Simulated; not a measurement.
Consider NaNiO2, space group C2/m.

```
Na Ni O
1.0
     2.66500   -1.43000    0.00000
     2.66500    1.43000    0.00000
    -1.95766    0.00000    5.23600
Na Ni O
1 1 2
Direct
  0.50000 0.50000 0.50000
  0.00000 0.00000 0.00000
  0.27800 0.27800 0.79500
  0.72200 0.72200 0.20500
```

Method: PBEsol with U = 6 eV on Ni d; plane-wave spin-polarised DFT, collinear, PAW, self-consistent single point; PAW set soft_1. Run with cutoff 420 eV, 12×12×6 k-mesh, Fermi-Dirac occupations, smearing width 0.05 eV, search for lower states off, initial order ferro +, supercell matrix ([1, 0, 0], [0, 1, 0], [0, 0, 1]), start orbitals matrices of the lowest run, PAW set soft 1, starting moments 0 2 0 0 μB. The run is spin-polarised. Functional: PBEsol with U = 6 eV on Ni d. The cell is a database entry; whether it is the phase that this substance takes at low temperature was not checked, so the results belong to this structure alone. The program's own search for lower states was off in the run that this rests on. This state has no gap, for one spin at least.

What does the calculation give for the site moment?

The site moments add up to 0.97 μB, near the cell's 1.00 μB; the rest lies between the atoms. Symmetry leaves 3 kinds of site among the 4 atoms, and equivalent atoms carry values of equal size. Of the site moment by atom, the largest in size is 1.13 μB, on Ni2.

Site moment by atom:

| atom | site moment (μB) |
| --- | --- |
| Na1 | 0.00 |
| Ni2 | 1.13 |
| O3 | -0.08 |
| O4 | -0.08 |

Measured cost: 12 s on 4 threads of Arm Neoverse V1, shared host (SCF, PBEsol+U, spin-polarised, NaNiO2, 4 atoms, k-mesh 12×12×6, cutoff 420 eV).

[Logs and program files are shortened in this print: banners, set-up blocks, solver, clock and traceback lines can be left out without a mark of their own.]

[Logs are printed without paths, hosts, clocks, repeated set-up lines and the standing remarks that a program may print on its own settings, such as how far it seeks lower states.]

[Hosts, paths, dates, database ids (printed as entryN), source tags and the programs' standing remarks are cut or masked in the printed files.]

[Where a cell is said to come from a database of computed structures, the database is the Materials Project.]
